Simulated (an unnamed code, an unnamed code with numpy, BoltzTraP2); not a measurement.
# Band extrema and thermoelectric coefficients of CaGaSiH, part 3 of 4

Wanted: the gap, valleys, effective masses and constant-relaxation-time transport of CaGaSiH.

unnamed code; DFT PBEsol, scalar-relativistic, plane waves, PAW.

So far, gap on the ground-state mesh (eV): step 2 (a first look on a coarse mesh) 0.151; step 3 (run at the given cell) 0.167; step 4 (band mesh and path) 0.167; step 5 (curvature at the band edges) 0.167.

**6. Transport from the interpolated bands**

The bands are interpolated by star functions and summed on a fine mesh. With rigid bands and one relaxation time τ, the Seebeck coefficient is free of τ and the conductivities scale with it.

This step: DFT PBEsol, scalar-relativistic, plane waves, PAW (unnamed code with numpy post-processing).

Numbers from this step:

```
hole density-of-states mass at 300 K     : 0.298 m_e, all valleys
electron density-of-states mass at 300 K : 1.02 m_e, all valleys; rough where light
gap used                                 : 0.1672 eV
```

Rigid bands, constant relaxation time; rows that the mesh does not resolve are left out; y agrees with x. Transport, by row, the first 40 of 48 rows:

```
T (K)  doping (cm^-3, + holes)  mu - E_VBM (eV)  S x (uV/K)  S z (uV/K)  sigma/tau x (1/(Ω m s))  sigma/tau z (1/(Ω m s))  kappa_e/tau x (W/(m K s))  kappa_e/tau z (W/(m K s))  S² sigma/tau x (W/(m K² s))  S² sigma/tau z (W/(m K² s))  R_H, B along z (cm³/C)  Lorenz number (1e-8 V²/K²)  conductivity mass (m_e)  minority/majority carriers  mean S with tau ~ 1/DOS (uV/K)
  300                 -1.00e21           0.4481       -36.5       -59.5                  1.05e20                  3.67e19                    7.43e14                    2.64e14                      1.40e11                      1.30e11                -0.00339                        2.36                    0.342                    1.20e-10                           -16.2
  300                 -3.00e20           0.3021       -76.3         -85                  3.71e19                  8.63e18                    2.44e14                    6.68e13                      2.16e11                      6.24e10                 -0.0115                        2.23                    0.306                     1.10e-7                           -47.7
  300                 -1.00e20           0.2287      -141.3      -129.1                  1.28e19                  3.17e18                    7.73e13                    2.12e13                      2.56e11                      5.29e10                 -0.0352                        2.03                    0.293                     5.90e-6                          -100.2
  300                 -3.00e19           0.1796      -229.2      -206.5                  3.88e18                  1.07e18                    2.28e13                    6.51e12                      2.04e11                      4.57e10                  -0.118                        1.96                    0.287                     1.30e-4                          -172.7
  300                 -1.00e19           0.1456        -317      -288.9                  1.30e18                  3.78e17                    7.91e12                    2.52e12                      1.31e11                      3.16e10                  -0.354                        2.05                    0.284                      0.0015                            -248
  300                 -3.00e18           0.1129      -407.2      -355.4                  4.01e17                  1.22e17                    3.62e12                    1.91e12                      6.64e10                      1.54e10                   -1.13                         3.3                    0.279                       0.017                          -274.6
  300                 -1.00e18           0.0869      -428.7      -265.3                  1.60e17                  5.62e16                    4.25e12                    3.01e12                      2.94e10                       3.96e9                   -2.45                        10.2                        -                        0.12                           -75.2
  300                 -1.00e17           0.0627      -246.7        62.3                  8.76e16                  4.77e16                    6.53e12                    3.42e12                       5.33e9                       1.86e8                   -1.61                        24.6                        -                        0.78                           197.8
  300                  1.00e17           0.0561      -148.1         145                  8.25e16                  5.22e16                    6.84e12                    3.15e12                       1.81e9                       1.10e9                  -0.322                        25.9                        -                        0.78                           232.8
  300                  1.00e18            0.031         176       271.5                  1.09e17                  1.01e17                    5.28e12                    1.97e12                       3.39e9                       7.46e9                    3.25                        13.1                        -                        0.12                           244.8
  300                  3.00e18            0.002       235.4       235.1                  2.49e17                  2.52e17                    3.41e12                    1.90e12                      1.38e10                      1.39e10                    1.92                        3.87                    0.343                       0.014                           182.2
  300                  1.00e19          -0.0402         173       155.4                  7.68e17                  7.53e17                    5.59e12                    4.57e12                      2.30e10                      1.82e10                   0.618                        2.29                     0.37                     8.50e-4                           102.7
  300                  3.00e19          -0.0949       116.2        95.9                  2.16e18                  1.90e18                    1.53e13                    1.24e13                      2.92e10                      1.74e10                   0.205                         2.3                    0.408                     3.40e-5                            54.1
  300                  1.00e20          -0.1899        69.5        55.2                  6.94e18                  4.84e18                    4.88e13                    3.42e13                      3.35e10                      1.48e10                  0.0597                        2.35                    0.451                     2.60e-7                            30.9
  300                  3.00e20          -0.3341        47.2        40.7                  1.98e19                  1.17e19                    1.51e14                    8.70e13                      4.40e10                      1.94e10                  0.0207                        2.52                    0.494                    3.30e-10                             8.5
  300                  1.00e21          -0.5557        30.8        24.5                  6.55e19                  3.10e19                    4.72e14                    2.27e14                      6.20e10                      1.85e10                  0.0107                        2.41                    0.522                    1.90e-14                             6.8
  600                 -1.00e21           0.4366       -71.3        -109                  1.01e20                  3.77e19                    1.31e15                    5.36e14                      5.16e11                      4.48e11                -0.00341                         2.2                    0.352                     3.20e-6                           -34.9
  600                 -3.00e20           0.2831      -136.5      -167.2                  3.52e19                  9.51e18                    4.16e14                    1.51e14                      6.55e11                      2.66e11                 -0.0115                        2.05                    0.318                     2.10e-4                           -91.1
  600                 -1.00e20           0.1938      -215.3      -227.8                  1.23e19                  3.20e18                    1.45e14                    5.71e13                      5.68e11                      1.66e11                 -0.0345                        2.09                    0.306                      0.0034                            -155
  600                 -3.00e19           0.1215      -292.4      -262.2                  3.97e18                  1.10e18                    7.70e13                    4.24e13                      3.39e11                      7.59e10                  -0.103                        3.62                        -                       0.044                          -154.7
  600                 -1.00e19           0.0739      -286.9      -153.3                  1.89e18                  6.44e17                    9.35e13                    5.43e13                      1.56e11                      1.51e10                  -0.169                        9.09                        -                        0.25                             -16
  600                 -3.00e18           0.0482      -217.9       -28.6                  1.41e18                  5.97e17                    1.13e14                    5.59e13                      6.67e10                       4.90e8                  -0.138                        13.7                        -                        0.64                            70.6
  600                 -1.00e18             0.04      -182.9        11.6                  1.32e18                  6.08e17                    1.17e14                    5.46e13                      4.41e10                     81900000                  -0.105                        14.9                        -                        0.86                            91.1
  600                 -1.00e17           0.0362      -165.1        29.1                  1.29e18                  6.16e17                    1.19e14                    5.37e13                      3.51e10                       5.21e8                 -0.0861                        15.3                        -                        0.98                              99
  600                  1.00e17           0.0354        -161        32.9                  1.28e18                  6.18e17                    1.19e14                    5.35e13                      3.32e10                       6.68e8                 -0.0817                        15.3                        -                        0.98                           100.6
  600                  1.00e18           0.0315        -142        49.4                  1.26e18                  6.30e17                    1.21e14                    5.25e13                      2.54e10                       1.54e9                 -0.0604                        15.6                        -                        0.86                           107.4
  600                  3.00e18            0.023       -97.4        82.3                  1.22e18                  6.66e17                    1.22e14                    4.98e13                      1.16e10                       4.51e9                -0.00823                        15.7                        -                        0.63                           119.4
  600                  1.00e19          -0.0055        43.7       149.6                  1.30e18                  8.71e17                    1.12e14                    4.02e13                       2.49e9                      1.95e10                    0.15                        12.7                        -                        0.23                           133.7
  600                  3.00e19          -0.0651       160.2       159.7                  2.30e18                  1.74e18                    7.61e13                    3.35e13                      5.92e10                      4.43e10                   0.169                        4.88                        -                       0.031                           108.9
  600                  1.00e20          -0.1714       131.1         111                  6.88e18                  4.63e18                    1.07e14                    6.64e13                      1.18e11                      5.70e10                   0.061                        2.55                     0.46                      0.0012                            61.6
  600                  3.00e20          -0.3186        92.9        78.3                  2.00e19                  1.15e19                    3.03e14                    1.69e14                      1.72e11                      7.07e10                  0.0237                        2.51                    0.493                     2.40e-5                            27.5
  600                  1.00e21          -0.5454        59.5        51.6                  6.44e19                  3.07e19                    9.16e14                    4.53e14                      2.28e11                      8.16e10                  0.0106                        2.39                     0.53                     8.80e-8                            13.9
  900                 -1.00e21           0.4175      -102.5      -147.1                  9.60e19                  3.90e19                    1.73e15                    7.88e14                      1.01e12                      8.44e11                -0.00344                        2.04                    0.366                     1.50e-4                           -57.8
  900                 -3.00e20           0.2501      -178.8      -220.9                  3.30e19                  1.05e19                    5.85e14                    2.63e14                      1.05e12                      5.12e11                 -0.0115                        2.08                    0.333                      0.0043                          -118.1
  900                 -1.00e20           0.1435      -243.9      -256.1                  1.22e19                  3.80e18                    3.36e14                    1.87e14                      7.28e11                      2.49e11                 -0.0305                        3.38                        -                       0.047                          -126.8
  900                 -3.00e19           0.0655        -234      -163.2                  5.78e18                  2.09e18                    4.06e14                    2.31e14                      3.17e11                      5.56e10                 -0.0469                        8.49                        -                         0.3                           -20.7
  900                 -1.00e19           0.0326      -179.5       -71.1                  4.58e18                  1.90e18                    4.67e14                    2.40e14                      1.48e11                       9.59e9                 -0.0353                        11.8                        -                        0.65                            36.6
  900                 -3.00e18           0.0199      -148.6       -33.3                  4.31e18                  1.89e18                    4.86e14                    2.37e14                      9.51e10                       2.09e9                  -0.025                        12.8                        -                        0.88                            54.5
  900                 -1.00e18           0.0162      -138.7       -22.5                  4.24e18                  1.90e18                    4.90e14                    2.36e14                      8.16e10                       9.57e8                 -0.0214                          13                        -                        0.96                            59.1
  900                 -1.00e17           0.0145      -134.1       -17.6                  4.22e18                  1.90e18                    4.92e14                    2.35e14                      7.58e10                       5.90e8                 -0.0197                        13.1                        -                           1                            61.1
```

Mean of the diagonal. The Seebeck coefficient by p-type doping:

```
p-type doping (cm^-3)  300 K (μV/K)  600 K (μV/K)  900 K (μV/K)
               1.0e17         -50.4         -96.4         -94.2
               1.0e18           208         -78.2         -89.5
               3.0e18           235         -37.5         -78.9
               1.0e19           167            79         -41.2
               3.0e19           109           160          53.8
               1.0e20          64.8           124           149
               3.0e20            45            88           126
               1.0e21          28.7          56.9          85.2
```

The density of states has structure finer than the step of the table below, so its rows give means over 0.1 eV, whole bins alone (the curve runs from -1.5 to 1.66 eV). Peaks (eV: height): -1.10: 2.90, 1.52: 3.02.

Density of states against energy, zero at the valence-band maximum; means over each step:

energy (eV), density of states (states/eV/cell) and a bar:
```
     -1.4       2.30 #########################
     -1.3       2.34 #########################
     -1.2       2.43 ##########################
     -1.1       2.43 ##########################
     -1.0       1.18 #############
     -0.9       0.83 #########
     -0.8       0.62 #######
     -0.7       0.47 #####
     -0.6       0.36 ####
     -0.5       0.26 ###
     -0.4       0.18 ##
     -0.3       0.11 #
     -0.2       0.07 #
     -0.1       0.04 
      0.0       0.01 
      0.1       0.00 
      0.2       0.09 #
      0.3       0.23 ##
      0.4       0.37 ####
      0.5       0.51 #####
      0.6       0.71 ########
      0.7       0.82 #########
      0.8       0.88 #########
      0.9       0.95 ##########
      1.0       1.08 ############
      1.1       1.27 ##############
      1.2       1.47 ################
      1.3       1.72 ##################
      1.4       2.32 #########################
      1.5       2.81 ##############################
      1.6       2.53 ###########################
```

The hot, lightly doped rows show conduction by both carriers. Its onset is set by the gap, which a semilocal level does not get right.

Settings: bands on 18×18×12 points, 2230 star functions (5 a point), sums on 96×96×70; no shift of the gap.

The thermal density-of-states mass of electrons, 1.0 mₑ, agrees with 0.95 mₑ from the curvature and the valley count.

Wall times in the study that this comes from, which may hold more runs than are used here (PBEsol, CaGaSiH, 4 atoms), all on 2 threads of Arm Neoverse V2, shared host:

| program | run | k-mesh | cutoff | dense mesh | runs | wall time |
| --- | --- | --- | --- | --- | --- | --- |
| unnamed code | SCF | 6×6×4 | 420 eV | – | 1 | 1.4 s |
| unnamed code | relaxation of atoms | 12×12×8 | 420 eV | – | 1 | 38 s |
| unnamed code | SCF, dense-mesh levels and bands, from a saved state | 12×12×8 | 420 eV | 18×18×12 | 1 | 25 s |
| unnamed code | SCF and states at listed k-points, from a saved state | 12×12×8 | 420 eV | – | 1 | 17 s |
| BoltzTraP2 | BoltzTraP2 interpolation and integration | – | – | 18×18×12 | 1 | 4.5 s |
| unnamed code | relaxation of atoms and states at listed k-points | 9×9×6 | 420 eV | – | 6 | 18 to 41 s each |
| unnamed code | DFPT phonons | 12×12×8 | 420 eV | – | 1 | 4.7 min |

(Continued in part 4 of 4.)

[Launcher and loader lines and one remark on files are left out of these logs.]

[Logs are printed without paths, hosts, clocks, repeated set-up lines and the standing remarks that a program may print on its own settings, such as how far it seeks lower states.]

[Hosts, paths, dates, database ids (printed as entryN), source tags and the programs' standing remarks are cut or masked in the printed files.]
